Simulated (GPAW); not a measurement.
# Mg2Si (Fm-3m): changed settings of a GW run in GPAW

What do changed inputs do to GW on Mg2Si (Fm-3m)?

Program: GPAW 26.7.0. Level of theory: PBE and many-body steps on it, plane waves. Results are calculated unless marked as measured.

**1. Set-up**

The structure is cubic, space group Fm-3m (No. 225). Conventional cell: a = 6.350 Å, b = 6.350 Å, c = 6.350 Å, α = 90.00°, β = 90.00°, γ = 90.00°. Mg has 4 Si at 2.75 Å nearest. Nearest to Si lie 8 Mg at 2.75 Å. Farther neighbours are not listed.

As a file:

```
Mg Si
1.0
     0.00000    3.17500    3.17500
     3.17500    0.00000    3.17500
     3.17500    3.17500    0.00000
Mg Si
2 1
Direct
  0.25000 0.25000 0.25000
  0.75000 0.75000 0.75000
  0.00000 0.00000 0.00000
```

The cell and positions come from the Crystallography Open Database and are kept as given unless a step says otherwise.

**2. Base**

This step: GPAW 26.7.0; G0W0 on PBE, plane waves, PAW.

G0W0 replaces the xc potential by the self-energy, built once from these orbitals. Only a window of levels is corrected, while the sums run over the empty bands that the input names.

Input file run.py:

```python
import json
import numpy as np
from gpaw.mpi import world
from gpaw.response.g0w0 import G0W0

gw = G0W0('full.gpw',
    filename='gw',
    kpts=[0, 5],
    bands=(10, 14),
    ecut=150,
    nbands=267,
    integrate_gamma='WS',
    mpa={'npoles': 4, 'wrange': [0, 40], 'varpi': 20.0, 'eta0': 0.01, 'eta_rest': 1.0, 'alpha': 1})
gw.calculate()
res = {mode: {k: v for k, v in r.items() if k != 'sigma_eskwn'}
       for mode, r in gw.all_results.items()}

if world.rank == 0:
    with open('result.json', 'w') as f:
        json.dump(res, f, default=lambda x: x.tolist())
```

Run with:

```sh
$ mpirun -n 4 gpaw python run.py
```

Numbers of over 12 decimals in the logs are rounded to 6 here.

Output:

```text
Using integrator: PointIntegrator
FrequencyGridDescriptor(from 0.000+0.010j to 40.000+20.000j eV, 8 points)
Nonperiodic BCs:  [False False False]
Using integrator: PointIntegrator
FrequencyGridDescriptor(from 0.000+0.010j to 40.000+20.000j eV, 8 points)
Nonperiodic BCs:  [False False False]
  ___  _ _ _
 |   || | | |
 | | || | | |
 |__ ||_____|
 |___|

BZ k-points: Symmetries present (total): 48

  [... matrices ...]
64 k-points: 4 x 4 x 4 Monkhorst-Pack grid + [1/8,1/8,1/8]
8 k-points in the irreducible part of the Brillouin zone
       k-points in crystal coordinates                weights
   0:     0.00000000    0.00000000    0.00000000          1/64
   1:     0.25000000    0.25000000    0.00000000          6/64
   2:     0.25000000    0.25000000    0.25000000          8/64
   3:     0.50000000    0.25000000   -0.25000000          6/64
   4:     0.50000000    0.25000000    0.25000000         12/64
   5:     0.50000000    0.50000000    0.00000000          3/64
   6:     0.50000000    0.50000000    0.25000000         24/64
   7:     0.50000000    0.50000000    0.50000000          4/64

Distributing spins, k-points and bands (1 x 2 x 4) over 4 processes
Number of blocks: 1

Quasi particle states:
k-points (IBZ indices): [0, 5]
Band range: (10, 14)
  [... matrices ...]
Computational parameters:
Plane wave cut-off: 150 eV
Number of bands: 267
Coulomb cutoff: None
Broadening: 0.1 eV

fxc modes: GW
Kernel: RPA
Using multipole approximation:
  Number of poles: 4
  Energy range: Re(E[-1]) = 1.470 Hartree
  Imaginary range: Im(E[-1]) = 0.735 Hartree
  Imaginary shift: Im(E[1]) = 0.037 Hartree
  Imaginary Origin shift: Im(E[0])= 0.000 Hartree
Summing all q:

Calculating screened Coulomb potential
No Coulomb truncation
FrequencyGridDescriptor(from 0.000+0.010j to 40.000+20.000j eV, 8 points)
Removing empty qpoint cache files...

Calculating chi0 body with:
    Ground state adapter containing:
    Number of spins: 1
    Number of kpoints: 64
    Number of irreducible kpoints: 8
    Number of completely occupied states: 12
    Number of partially occupied states: 12
    Occupied states memory: 2.53125 M / cpu

    Linear response parametrization:
    q_c: [0.0, 0.0, 0.0]
    Number of frequency points: 8
    Planewave cutoff: 150.0
    Number of bands: 267
    Number of planewaves: 283
    Broadening (eta): 1e-06
    comm.size: 4
    kncomm.size: 4
    blockcomm.size: 1

    Memory estimate of potentially large arrays:
        chi0_wGG: 9.776489 M / cpu
Integrating chi0 body.

Symmetries of q_c:
    Direct symmetries (Uq -> q): 48
    Indirect symmetries (TUq -> q): 0
In total 48 allowed symmetries.

  [... matrices ...]
8 groups of equivalent kpoints. 87.5% reduction.

Integral kind: response function
Integrating chi0 head and wings.

Symmetries of q_c:
    Direct symmetries (Uq -> q): 48
    Indirect symmetries (TUq -> q): 0
In total 48 allowed symmetries.

  [... matrices ...]
8 groups of equivalent kpoints. 87.5% reduction.

Integral kind: response function wings

Calculating chi0 body with:
    Ground state adapter containing:
    Number of spins: 1
    Number of kpoints: 64
    Number of irreducible kpoints: 8
    Number of completely occupied states: 12
    Number of partially occupied states: 12
    Occupied states memory: 2.53125 M / cpu

    Linear response parametrization:
[... the further q-points ...]

Results:
f:      Occupation numbers
eps:     KS-eigenvalues [eV]
vxc:     KS vxc [eV]
exx:     Exact exchange [eV]
sigma:   Self-energies [eV]
dsigma:  Self-energy derivatives
Z:       Renormalization factors
qp:      QP-energies [eV]

k-point 0 (0): (0.000, 0.000, 0.000)                GW
band       f     eps     vxc     exx   sigma  dsigma       Z      qp
                                                                   GW
  10   1.000   4.109 -11.334 -12.532   0.503  -0.343   0.744   3.592
  11   1.000   4.109 -11.334 -12.532   0.503  -0.343   0.744   3.592
  12   0.000   5.991 -11.117  -7.024  -4.069  -0.325   0.755   6.010
  13   0.000   6.677  -9.855  -5.880  -3.935  -0.335   0.749   6.707

k-point 1 (5): (0.500, 0.500, 0.000)                GW
band       f     eps     vxc     exx   sigma  dsigma       Z      qp
                                                                   GW
  10   1.000   2.166 -10.687 -12.832   1.382  -0.376   0.727   1.612
  11   1.000   2.166 -10.687 -12.832   1.382  -0.376   0.727   1.612
  12   0.000   4.313  -8.128  -4.841  -3.417  -0.303   0.768   4.213
  13   0.000   4.524  -9.799  -6.324  -3.422  -0.316   0.760   4.564
```

It took 5.9 min on 4 MPI ranks of Arm Neoverse N1, shared host; peak memory 1.5 GiB.

This step gave:

```yaml
g0w0_gap_on_the_points_computed: 0.6214 eV
least_direct_g0w0_gap_on_the_computed_points: 2.418 eV
z_at_the_valence_top: 0.7444
z_at_the_conduction_bottom: 0.7677
starting_gap_on_the_mesh: 0.2040 eV
k_of_the_valence_top: 0, 0, 0
k_of_the_conduction_bottom: 0.5, 0.5, 0
```

The gap on the mesh goes from 0.20 eV to 0.62 eV, a correction of +0.42 eV.

**3. Number of poles**

run.py: that of step 2 with these lines changed.

```diff
@@ -12,3 +12,3 @@
     integrate_gamma='WS',
-    mpa={'npoles': 4, 'wrange': [0, 40], 'varpi': 20.0, 'eta0': 0.01, 'eta_rest': 1.0, 'alpha': 1})
+    mpa={'npoles': 2, 'wrange': [0, 60], 'varpi': 20.0, 'eta0': 0.01, 'eta_rest': 1.0, 'alpha': 1})
 gw.calculate()
```

Run with:

```sh
$ mpirun -n 4 gpaw python run.py
```

Output:

```text
Using integrator: PointIntegrator
FrequencyGridDescriptor(from 0.000+0.010j to 60.000+20.000j eV, 4 points)
Nonperiodic BCs:  [False False False]
Using integrator: PointIntegrator
FrequencyGridDescriptor(from 0.000+0.010j to 60.000+20.000j eV, 4 points)
Nonperiodic BCs:  [False False False]
  ___  _ _ _
 |   || | | |
 | | || | | |
 |__ ||_____|
 |___|

BZ k-points: Symmetries present (total): 48

  [... matrices ...]
64 k-points: 4 x 4 x 4 Monkhorst-Pack grid + [1/8,1/8,1/8]
8 k-points in the irreducible part of the Brillouin zone
       k-points in crystal coordinates                weights
   0:     0.00000000    0.00000000    0.00000000          1/64
   1:     0.25000000    0.25000000    0.00000000          6/64
   2:     0.25000000    0.25000000    0.25000000          8/64
[...]
6:     0.50000000    0.50000000    0.25000000         24/64
   7:     0.50000000    0.50000000    0.50000000          4/64

Distributing spins, k-points and bands (1 x 2 x 4) over 4 processes
Number of blocks: 1

Quasi particle states:
k-points (IBZ indices): [0, 5]
Band range: (10, 14)
  [... matrices ...]
Computational parameters:
Plane wave cut-off: 150 eV
Number of bands: 267
Coulomb cutoff: None
Broadening: 0.1 eV

fxc modes: GW
Kernel: RPA
Using multipole approximation:
  Number of poles: 2
  Energy range: Re(E[-1]) = 2.205 Hartree
  Imaginary range: Im(E[-1]) = 0.735 Hartree
  Imaginary shift: Im(E[1]) = 0.037 Hartree
  Imaginary Origin shift: Im(E[0])= 0.000 Hartree
Summing all q:

Calculating screened Coulomb potential
No Coulomb truncation
FrequencyGridDescriptor(from 0.000+0.010j to 60.000+20.000j eV, 4 points)
Removing empty qpoint cache files...

Calculating chi0 body with:
    Ground state adapter containing:
    Number of spins: 1
[...]
Number of frequency points: 4
    Planewave cutoff: 150.0
    Number of bands: 267
    Number of planewaves: 283
    Broadening (eta): 1e-06
    comm.size: 4
    kncomm.size: 4
    blockcomm.size: 1

    Memory estimate of potentially large arrays:
        chi0_wGG: 4.888245 M / cpu
Integrating chi0 body.

Symmetries of q_c:
    Direct symmetries (Uq -> q): 48
    Indirect symmetries (TUq -> q): 0
In total 48 allowed symmetries.

  [... matrices ...]
8 groups of equivalent kpoints. 87.5% reduction.

Integral kind: response function
Integrating chi0 head and wings.

Symmetries of q_c:
    Direct symmetries (Uq -> q): 48
    Indirect symmetries (TUq -> q): 0
In total 48 allowed symmetries.

  [... matrices ...]
8 groups of equivalent kpoints. 87.5% reduction.

Integral kind: response function wings

Calculating chi0 body with:
    Ground state adapter containing:
    Number of spins: 1
    Number of kpoints: 64
    Number of irreducible kpoints: 8
    Number of completely occupied states: 12
    Number of partially occupied states: 12
    Occupied states memory: 2.53125 M / cpu

    Linear response parametrization:
[... the further q-points ...]

Results:
f:      Occupation numbers
eps:     KS-eigenvalues [eV]
vxc:     KS vxc [eV]
exx:     Exact exchange [eV]
sigma:   Self-energies [eV]
dsigma:  Self-energy derivatives
Z:       Renormalization factors
qp:      QP-energies [eV]

k-point 0 (0): (0.000, 0.000, 0.000)                GW
band       f     eps     vxc     exx   sigma  dsigma       Z      qp
                                                                   GW
  10   1.000   4.109 -11.334 -12.532   0.444  -0.332   0.751   3.543
  11   1.000   4.109 -11.334 -12.532   0.444  -0.332   0.751   3.543
  12   0.000   5.991 -11.117  -7.024  -4.148  -0.313   0.761   5.950
[...]
k-point 1 (5): (0.500, 0.500, 0.000)                GW
band       f     eps     vxc     exx   sigma  dsigma       Z      qp
                                                                   GW
[...]
12   0.000   4.313  -8.128  -4.841  -3.485  -0.293   0.773   4.160
  13   0.000   4.524  -9.799  -6.324  -3.507  -0.303   0.767   4.499
```

Run time: 4 min. Hardware: 4 MPI ranks; peak memory 1.4 GiB.

This step gave:

```
G0W0 gap on the points computed              : 0.6172 eV
least direct G0W0 gap on the computed points : 2.407 eV
Z at the valence top                         : 0.7507
Z at the conduction bottom                   : 0.7735
starting gap on the mesh                     : 0.2040 eV
k of the valence top                         : 0, 0, 0
k of the conduction bottom                   : 0.5, 0.5, 0
```

Against G0W0 in GPAW (4×4×4 mesh, 267 bands, screening to 150 eV, multipole), the gap moves by −0.004 eV.

**4. Side by side**

Times are wall times on 4 MPI ranks of Arm Neoverse N1, shared host, good to a factor of about two.

| run | mesh | bands | screening cutoff (eV) | DFT gap (eV) | gap on the mesh (eV) | direct (eV) | time |
| --- | --- | --- | --- | --- | --- | --- | --- |
| base | 4×4×4 | 267 | 150 | 0.204 | 0.621 | 2.418 | 5.9 min |
| number of poles | 4×4×4 | 267 | 150 | 0.204 | 0.617 | 2.407 | 4 min |

**5. Outcome**

```json
{
 "base": "0.621 eV",
 "number of poles": "0.617 eV",
 "known limits": "not at the basis limit; coarse k mesh"
}
```

What this shows: Number of poles: −0.004 eV against base. Bands and cutoff are finite, so the gap is not at the basis limit. The miss can reach some tenths of an eV and take either sign; the mesh is an error of its own. These stock PAW sets were not made for GW. In the G0W0 runs levels were corrected at 2 k points alone, so a gap called «on the mesh» is the least over those, and an edge elsewhere would be missed. The 4×4×4 mesh is coarse for this cell, which bears on the long-range parts of exchange and screening.

[Paths, hosts, dates, memory and timing lines, banners, echoed tables and standing remarks are left out of the program output.]

[Logs are printed without paths, hosts, clocks, repeated set-up lines and the standing remarks that a program may print on its own settings, such as how far it seeks lower states.]

[Runs of the session that timed out or met a known fault of the program may be left out.]

[Hosts, paths, dates, database ids (printed as entryN), source tags and the programs' standing remarks are cut or masked in the printed files.]
